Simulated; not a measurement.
**Cl_C (+1) in a 108-atom cell of SiC (P6_3mc)**

How does the lattice of SiC (P6_3mc) respond to Cl_C at charge +1, and which states lie at the filling edge? The model is a cell of 108 host atoms with 1 C taken out and 1 Cl put in.

Main program and level: unnamed code; plane-wave PAW DFT, r2SCAN; relaxation and single points of a defect supercell at fixed charge in a uniform background.

### 1. Set-up

The cell holds 108 atoms: 54 Si, 53 C and 1 Cl. Its edges and angles: a = 9.236 Å, b = 9.236 Å, c = 15.108 Å, α = 90.0°, β = 90.0°, γ = 120.0°. It derives from SiC (space group P6_3mc). Nearest the centre at fractional (0.556, 0.444, 0.542): Cl59 at 0.00 Å, Si89 at 1.89 Å, Si53 at 1.89 Å, Si101 at 1.89 Å, Si51 at 1.89 Å, C23 at 3.08 Å, C47 at 3.08 Å, C11 at 3.08 Å. The cell carries charge +1.

The host's dielectric constants go in as inputs: (7.09, 7.09, 7.35) for the electrons alone, (10.43, 10.43, 10.95) with the ions, computed on the host (DFPT, PBEsol, on the r2SCAN cell), and a cell off the functional's own equilibrium shifts the ionic part.

The cell's shortest repeat is 9.2 Å.

### 2. Relaxing the atoms, r2SCAN

Random displacements of about 0.05 Å break the site symmetry at the start, so that the relaxation can reach a distorted minimum if there is one. Forces are taken at one point at (¼, ¼, ¼). The cell holds 1 electron fewer than the neutral one, with a uniform background that keeps it neutral on the whole.

qp1.relax/input.yaml reads:

```yaml
crystal:
  lattice:
    - [3.07866498, 0.0, 0.0]
    - [-1.53933249, 2.66620208, 0.0]
    - [0.0, 0.0, 15.1078644]
  atoms:
    - { symbol: Si, position: [0.33333333, 0.66666667, 0.8329854] }
    - { symbol: Si, position: [0.66666667, 0.33333333, 0.3329854] }
    - { symbol: Si, position: [0.66666667, 0.33333333, 0.66650102] }
    - { symbol: Si, position: [0.33333333, 0.66666667, 0.16650102] }
    - { symbol: Si, position: [0.0, 0.0, 0.49972248] }
    - { symbol: Si, position: [0.0, 0.0, 0.99972248] }
    - { symbol: C, position: [0.0, 0.0, 0.87436694] }
    - { symbol: C, position: [0.0, 0.0, 0.37436694] }
    - { symbol: C, position: [0.33333333, 0.66666667, 0.70799668] }
    - { symbol: C, position: [0.66666667, 0.33333333, 0.20799668] }
    - { symbol: C, position: [0.66666667, 0.33333333, 0.54152848] }
    - { symbol: C, position: [0.33333333, 0.66666667, 0.04152848] }
  supercell: [3, 3, 1]
  defects: [{ substitution: { at: 58, symbol: Cl } }]
total_charge: 1
basis:
  ecutwfc: 500
  xc_grid: 2
hamiltonian:
  xc: r2scan
  pseudopotentials: { kind: paw, paw: { folder: soft_1 } }
kpoints:
  mp_grid: { grid: [1, 1, 1], shift: [0.25, 0.25, 0.25] }
scf:
  occupations: { method: fixed }
  max_iter: 60
output:
  forces: true
  charged_corrections:
    epsilon: [7.09, 7.09, 7.35]
    static_epsilon: [10.43, 10.43, 10.95]
relax:
  f_tol: 0.02
  max_steps: 80
  random_displacement: { amplitude: 0.05, seed: 1514 }
checkpoint:
  write: "../qp1.relax.run"
  compress: false
  write_wavefunctions: true
  write_every: 100000
```

On the command line:

```sh
> dft run input.yaml --threads 4 --pin off --max-ram 15073MiB --backend cpu --events-out ev --progress --plain --runs-dir out
```

Numbers of over 12 decimals in the logs are rounded to 6 here.

What it wrote:

```text
[... repeated set-up lines and file paths are left out, and long positions are rounded to six places ...]
Engine: dft, x86_64-unknown-linux-gnu
Pseudopotentials: kind: paw
Pseudopotential: Si, paw, valence charge 4, recommended cutoff 500 eV (meta_gga), soft_1/Si.paw
Pseudopotential: C, paw, valence charge 4, recommended cutoff 500 eV (meta_gga), soft_1/C.paw
Pseudopotential: Cl, paw, valence charge 7, recommended cutoff 500 eV (meta_gga), soft_1/Cl.paw
Functional definition: r2SCAN
  parameter k0 = 0.174
  parameter k1 = 0.065
  parameter a1 = 4.9479
  exchange = r2scan_x(k0 = k0, k1 = k1, a1 = a1)
  correlation = r2scan_c
Crystal: 108 atoms, lattice volume = 1116.095 Å³
Basis set: ecut = 500 eV, 28399 PW (Γ), exchange–correlation on 144×144×240 points (8 copies of the dense FFT grid, shifted against one another)
Bands: 325, of which v1, the nominal top of the filled ones, is band 217 counted from 1 (216 counted from 0)
Symmetry: 1 space group operations
k-points: 1
Non-local potential: Si, projectors of the file, l = 0: 2, l = 1: 2, l = 2: 1
Non-local potential: C, projectors of the file, l = 0: 2, l = 1: 2, l = 2: 1
Non-local potential: Cl, projectors of the file, l = 0: 2, l = 1: 2, l = 2: 1
PAW form: soft (Blöchl's): semilocal exchange-correlation on the pseudo side does not see the compensation charge
PAW frozen core: Si, regenerated for the run's functional (the file was generated under x = pbe(κ = 0.804, μ = 0.219515), c = pbe(β = 0.066725))
PAW frozen core: C, regenerated for the run's functional (the file was generated under x = pbe(κ = 0.804, μ = 0.219515), c = pbe(β = 0.066725))
PAW frozen core: Cl, regenerated for the run's functional (the file was generated under x = pbe(κ = 0.804, μ = 0.219515), c = pbe(β = 0.066725))
PAW one-centre angular grid: Si, 302 points (default); XC on 160 Gauss nodes
PAW one-centre angular grid: C, 302 points (default); XC on 219 of its mesh's 2255 points in the sphere
PAW one-centre angular grid: Cl, 302 points (default); XC on 160 Gauss nodes
Initial density: superposition of atomic densities (chi_scale 0.1, normalization cell, long waves kept (reshape's long-wave potential 0.44 eV rms))
Initial wavefunctions: pseudopotential atomic-orbital guess
Functional: x = r2scan, c = r2scan; τ floored in thin density (d = 2e-4 eV/Å³)
SCF iter   1: F=—  HF=-49035.505892 eV  |F-HF|=—  |Δ(HF+E_count)|=         —  Δρ=1.36e-1  dr2=3.14e2  dr2_τ=2.80e1  ethr=3.10e-3  ⟨swp⟩=5.0  Hψ=1111  notcnv=0  defer=104
preconditioner: auto → Resta (q_TF=auto, 2.331 Å⁻¹)  ε∞=3.9  [insulator: Δε(μ)=0.079 eV  Ē_g=13.712 eV  n_scr=244 (ndim 8)  ℏωp=23.2 eV  f_vac=0.000  ε∞_Penn≈3.9]
SCF iter   2: F=—  HF=-48961.362880 eV  |F-HF|=—  |Δ(HF+E_count)|=    7.41e1  Δρ=4.94e-2  dr2=2.77e1  dr2_τ=3.30e0  ethr=3.10e-3  ⟨swp⟩=8.0  Hψ=1081  notcnv=0  defer=106
SCF iter   3: F=—  HF=-48962.088967 eV  |F-HF|=—  |Δ(HF+E_count)|=   7.26e-1  Δρ=2.11e-2  dr2=3.45e0  dr2_τ=8.41e-2  ethr=3.10e-3  ⟨swp⟩=4.0  Hψ=502  notcnv=0  defer=106
SCF iter   4: F=—  HF=-48962.776514 eV  |F-HF|=—  |Δ(HF+E_count)|=   6.88e-1  Δρ=5.91e-3  dr2=5.21e-1  dr2_τ=2.63e-2  ethr=7.96e-4  ⟨swp⟩=5.0  Hψ=448  notcnv=0  defer=106
SCF iter   5: F=—  HF=-48962.790278 eV  |F-HF|=—  |Δ(HF+E_count)|=   1.38e-2  Δρ=3.53e-3  dr2=1.77e-1  dr2_τ=8.22e-3  ethr=1.20e-4  ⟨swp⟩=6.0  Hψ=560  notcnv=0  defer=106
SCF iter   6: F=—  HF=-48962.778236 eV  |F-HF|=—  |Δ(HF+E_count)|=   1.20e-2  Δρ=1.13e-3  dr2=1.67e-2  dr2_τ=7.52e-4  ethr=4.08e-5  ⟨swp⟩=5.0  Hψ=444  notcnv=0  defer=106
SCF iter   7: F=—  HF=-48962.778272 eV  |F-HF|=—  |Δ(HF+E_count)|=   3.58e-5  Δρ=4.01e-4  dr2=1.69e-3  dr2_τ=3.29e-5  ethr=3.84e-6  ⟨swp⟩=4.0  Hψ=442  notcnv=0  defer=106
SCF iter   8: F=—  HF=-48962.778353 eV  |F-HF|=—  |Δ(HF+E_count)|=   8.13e-5  Δρ=1.18e-4  dr2=1.95e-4  dr2_τ=9.42e-6  ethr=3.90e-7  ⟨swp⟩=3.0  Hψ=545  notcnv=0  defer=106
SCF iter   9: F=—  HF=-48962.778352 eV  |F-HF|=—  |Δ(HF+E_count)|=   1.65e-6  Δρ=2.72e-5  dr2=1.10e-5  dr2_τ=2.80e-7  ethr=4.48e-8  ⟨swp⟩=2.0  Hψ=438  notcnv=0  defer=106
SCF iter  10: F=-48962.778353 eV  HF=-48962.778354 eV  |F-HF|=3.78e-7  |Δ(HF+E_count)|=   2.06e-6  Δρ=7.31e-6  dr2=1.01e-6  dr2_τ=4.66e-8  ethr=2.30e-9  ⟨swp⟩=7.0  Hψ=950  notcnv=0
SCF 1 converged in 10 iterations: F = -48962.778353 eV  dr2 = 1.01e-6
  greatest PAW one-centre occupation: 0.925 electrons in one spin orbital (limit 2), on the Cl atom at site 58 (counted from 0), in its partial waves of l = 0
relax step   1: F+E_penalty+E_count = -48962.77835325 eV  Δ(F+E_penalty+E_count) = +0.000e0 eV  max|allowed force component| = 1.134e1 eV/Å  Δτ_max = 0.0000 Å  (10 SCF iters, dr2 threshold 1.00e-5 eV, accepted)
[... the SCF cycles and remarks between the steps are left out from here to the last step ...]
relax step   2: F+E_penalty+E_count = -48969.60354508 eV  Δ(F+E_penalty+E_count) = -6.825e0 eV  max|allowed force component| = 4.771e0 eV/Å  Δτ_max = 0.1992 Å  (16 SCF iters, dr2 threshold 1.00e-4 eV, accepted)
relax step   3: F+E_penalty+E_count = -48972.54539840 eV  Δ(F+E_penalty+E_count) = -2.942e0 eV  max|allowed force component| = 2.330e0 eV/Å  Δτ_max = 0.2000 Å  (6 SCF iters, dr2 threshold 1.00e-4 eV, accepted)
relax step   4: F+E_penalty+E_count = -48973.03642121 eV  Δ(F+E_penalty+E_count) = -4.910e-1 eV  max|allowed force component| = 1.398e0 eV/Å  Δτ_max = 0.2000 Å  (6 SCF iters, dr2 threshold 1.00e-4 eV, accepted)
relax step   5: F+E_penalty+E_count = -48973.19243929 eV  Δ(F+E_penalty+E_count) = -1.560e-1 eV  max|allowed force component| = 6.774e-1 eV/Å  Δτ_max = 0.1272 Å  (6 SCF iters, dr2 threshold 1.00e-4 eV, accepted)
relax step   6: F+E_penalty+E_count = -48973.26038981 eV  Δ(F+E_penalty+E_count) = -6.795e-2 eV  max|allowed force component| = 7.525e-2 eV/Å  Δτ_max = 0.0367 Å  (5 SCF iters, dr2 threshold 1.00e-4 eV, accepted)
relax step   7: F+E_penalty+E_count = -48973.26152314 eV  Δ(F+E_penalty+E_count) = -1.133e-3 eV  max|allowed force component| = 6.238e-2 eV/Å  Δτ_max = 0.0047 Å  (6 SCF iters, accepted)
relax step   8: F+E_penalty+E_count = -48973.26173101 eV  Δ(F+E_penalty+E_count) = -2.079e-4 eV  max|allowed force component| = 4.793e-2 eV/Å  Δτ_max = 0.0147 Å  (6 SCF iters, accepted)
relax step   9: F+E_penalty+E_count = -48973.26245457 eV  Δ(F+E_penalty+E_count) = -7.236e-4 eV  max|allowed force component| = 1.390e-2 eV/Å  Δτ_max = 0.0059 Å  (5 SCF iters, dr2 threshold 1.36e-6 eV, accepted)
iter 1 solved again at ethr=1.80e-11 eV; its pass at ethr=3.10e-3 eV (dr2=7.83e-8 eV) is discarded
SCF iter   1: F=—  HF=-48973.262455 eV  |F-HF|=—  |Δ(HF+E_count)|=         —  Δρ=2.62e-6  dr2=7.81e-8  dr2_τ=3.47e-9  ethr=1.80e-11  ⟨swp⟩=1.0  Hψ=732  notcnv=0  defer=105
SCF iter   2: F=-48973.262455 eV  HF=-48973.262455 eV  |F-HF|=1.29e-8  |Δ(HF+E_count)|=   1.70e-8  Δρ=1.57e-6  dr2=2.06e-8  dr2_τ=5.37e-10  ethr=1.80e-11  ⟨swp⟩=4.0  Hψ=764  notcnv=0
SCF 10 converged in 2 iterations: F = -48973.262455 eV  dr2 = 2.06e-8
relax step  10: F+E_penalty+E_count = -48973.26245459 eV  Δ(F+E_penalty+E_count) = -2.429e-8 eV  max|allowed force component| = 1.391e-2 eV/Å  Δτ_max = 0.0000 Å  (2 SCF iters, accepted)
NSCF: frozen V_eff on 1 k-points
the band table was solved once a step of the walk had ended and its energy, with any forces and stress, was formed, with the checks that follow a solve (1705 applications of the Hamiltonian). They found nothing against the state; [...]
iter 1 solved again at ethr=4.75e-12 eV; its pass at ethr=3.10e-3 eV (dr2=2.06e-8 eV) is discarded
SCF iter   1: F=—  HF=-48973.262455 eV  |F-HF|=—  |Δ(HF+E_count)|=         —  Δρ=1.57e-6  dr2=2.06e-8  dr2_τ=5.36e-10  ethr=4.75e-12  ⟨swp⟩=1.0  Hψ=903  notcnv=0
SCF iter   2: F=-48973.262455 eV  HF=-48973.262455 eV  |F-HF|=5.72e-9  |Δ(HF+E_count)|=   9.34e-9  Δρ=1.00e-6  dr2=8.48e-9  dr2_τ=1.58e-10  ethr=4.74e-12  ⟨swp⟩=3.0  Hψ=706  notcnv=0
SCF 11 converged in 2 iterations: F = -48973.262455 eV  dr2 = 8.48e-9
NSCF: frozen V_eff on 1 k-points
the band table was solved once a step of the walk had ended and its energy, with any forces and stress, was formed, with the checks that follow a solve (1053 applications of the Hamiltonian). They found nothing against the state; [...]
SCF converged after 2 iterations
Free energy (F): -48973.262455 eV
Harris-Foulkes:  -48973.262455 eV  (|F-HF|=5.72e-9)
Internal energy: -48973.262455 eV  (E = F + TS)
E sigma→0 (E₀):  -48973.262455 eV
Fermi energy:    11.507351 eV
--- Per-component energies (eV) ---
  E_band       = 1384.131785
  E_kinetic    = 7279.593107
  E_local      = -5176.690738  (includes V_loc(G=0)·N_el)
  E_nonlocal   = 2388.465111
  E_hartree    = 1757.213679
  E_xc         = -5531.343946
  E_vxc        = -6421.675694  (∫ρ·V_xc dr)
  E_paw        = -34039.961924  (= ΣΔE_a)
  E_vpaw       = -499.266798  (= ΣTr[D̂ρ^β])
  E_aug_tail   = 0.000816  (compensation charges beyond the density's cutoff)
  E_vtau       = 299.278618  (kinetic-family band-sum trace: ∫τ·v_τ [+ j·A + Jᵃ·Aᵃ] dr)
  E_ewald      = -15644.961749
  E_core_change = -5.576810  (= ΣΔE_core)
  E_smearing   = -0.000000  (= −TS)
  E_closure    = -0.000000  (closes the sum)
  E_deformation_potential = 18.168546  (in the stress; not in F)
  Σ components = -48973.262455   (vs F -48973.262455, Δ=0.00e0)
--- Forces (eV/Å), atoms counted from 1 ---
  atom   1  Si     0.00105360    -0.00019145     0.00084319
  atom   2  Si     0.00159142    -0.00255974    -0.00152075
  [... 8 atoms left out ...]
  atom  11  C     -0.00625503     0.00558234    -0.00496476
  [... 11 atoms left out ...]
  atom  23  C     -0.00283050    -0.00341027    -0.00205811
  [... 23 atoms left out ...]
  atom  47  C      0.00266090    -0.00593155     0.00461735
  [... 3 atoms left out ...]
  atom  51  Si    -0.00198685     0.00311265     0.00721492
  [... 1 atom left out ...]
  atom  53  Si     0.00765444     0.00760742     0.00603911
  [... 5 atoms left out ...]
  atom  59  Cl    -0.00241127    -0.00225361    -0.00100765
  [... 11 atoms left out ...]
  atom  71  C     -0.00663338    -0.00214390     0.00462850
  [... 17 atoms left out ...]
  atom  89  Si    -0.00102524    -0.00090730    -0.00030328
  [... 11 atoms left out ...]
  atom 101  Si    -0.00086912    -0.00154954     0.00357611
  [... 5 atoms left out ...]
  atom 107  C     -0.00222096     0.00243368    -0.00168255
  [... 1 atom left out ...]
  max |Σ_I F_I| component: 3.11e-2 eV/Å
--- Charged-cell corrections in eV (Makov–Payne, q = +1.000 e, ε = [10.430, 10.430, 10.950]) ---
  F (periodic)     = -48973.262455  (uncorrected; the corrections below are reported, never added to it)
  E_corr1          = +0.166523  (monopole, q²α_M/2ε̄L, of the cell on which ε is isotropic)
  F Makov-Payne    = -48973.095932  (F + E_corr1; no measured alignment; for a localised charge, not one spread in a band: unchecked)
  no potential alignment in this run, which stands beside a crystal: run the host's input off dft write-host-input, and read the two finished runs by dft place-levels (neither reads a slab, a wire or a sheet, whose cell leaves a vacuum)
--- Band table (eV) ---
  k-point 0: bands = ["-9.8454", "-6.3829", "-6.0853", "-5.9645", [... 317 left out ...] "18.1715", "18.2079", "18.2448", "18.2706"]
--- Relaxed structure (10 steps of the walk, 10 accepted, 0 SCFs on fresh bases) ---
  F+E_penalty+E_count = -48973.26245459 eV   max|allowed force component| = 1.391e-2 eV/Å
  atoms:
    - { symbol: Si, position: [0.112598, 0.221412, 0.833855] }
    - { symbol: Si, position: [0.220945, 0.109816, 0.330047] }
    [... 8 atoms left out ...]
    - { symbol: C, position: [0.221237, 0.106872, 0.543277] }
    [... 11 atoms left out ...]
    - { symbol: C, position: [0.221900, 0.446495, 0.542784] }
    [... 23 atoms left out ...]
    - { symbol: C, position: [0.554424, 0.109612, 0.542005] }
    [... 3 atoms left out ...]
    - { symbol: Si, position: [0.557440, 0.444033, 0.700599] }
    [... 1 atom left out ...]
    - { symbol: Si, position: [0.281368, 0.307091, 0.489928] }
    [... 5 atoms left out ...]
    - { symbol: Cl, position: [0.554499, 0.446618, 0.542624] }
    [... 11 atoms left out ...]
    - { symbol: C, position: [0.555095, 0.779517, 0.542664] }
    [... 17 atoms left out ...]
    - { symbol: Si, position: [0.687808, 0.313350, 0.491778] }
    [... 11 atoms left out ...]
    - { symbol: Si, position: [0.693852, 0.718918, 0.490130] }
    [... 5 atoms left out ...]
    - { symbol: C, position: [0.894459, 0.780157, 0.543306] }
    [... 1 atom left out ...]
```

Wall time 2.1 min (4 threads of Intel Xeon 6975P-C (Granite Rapids), shared host); peak memory 3.1 GiB.

The steps of the relaxation:

| step | energy less that of the first step (eV) | largest force component (eV/Å) |
| --- | --- | --- |
| 1 | 0.0000 | 11.3406 |
| 2 | -6.8252 | 4.7708 |
| 3 | -9.7670 | 2.3296 |
| 4 | -10.2581 | 1.3979 |
| 5 | -10.4141 | 0.6774 |
| 6 | -10.4820 | 0.0753 |
| 7 | -10.4832 | 0.0624 |
| 8 | -10.4834 | 0.0479 |
| 9 | -10.4841 | 0.0139 |
| 10 | -10.4841 | 0.0139 |

The atoms that moved most (Å, from the sites as typed, ahead of the random displacement, the mean shift of all atoms taken out):

```
 atom      dx      dy      dz  length
 Si51   0.013  -0.007   0.511   0.511
 Si53  -0.365  -0.213  -0.152   0.450
Si101   0.003   0.415  -0.149   0.441
 Si89   0.281  -0.163  -0.124   0.348
  C93   0.041   0.018   0.030   0.054
 Si14  -0.031   0.017  -0.040   0.053
  C45   0.006  -0.043   0.031   0.053
 Si62  -0.029   0.020  -0.039   0.052
```

The largest force component ends at 0.0139 eV/Å, within the tolerance of 0.02 eV/Å. The energy fell by 10.48 eV, counted from the randomly displaced start.

Neighbours of Cl59 at the end:

| atom | distance (Å) |
| --- | --- |
| Si89 | 2.266 |
| Si101 | 2.318 |
| Si53 | 2.325 |
| Si51 | 2.387 |
| C23 | 3.071 |
| C71 | 3.072 |
| C57 | 3.089 |
| C11 | 3.108 |
| C107 | 3.111 |
| C95 | 3.112 |
| C47 | 3.112 |
| C45 | 3.128 |
| C93 | 3.130 |
| C92 | 3.135 |
| C56 | 3.138 |
| C104 | 3.138 |

(Part 1 of 2 ends here.)

[Logs are printed without paths, hosts, clocks, repeated set-up lines and the standing remarks that a program may print on its own settings, such as how far it seeks lower states.]

[Hosts, paths, dates, database ids (printed as entryN), source tags and the programs' standing remarks are cut or masked in the printed files.]

[A defect's name tells the site on which it was built; relaxed atoms can leave that site.]

[For some hosts the program warned that the k-mesh of the response run may be too coarse for force constants and the static dielectric constant; such warnings are not shown here.]
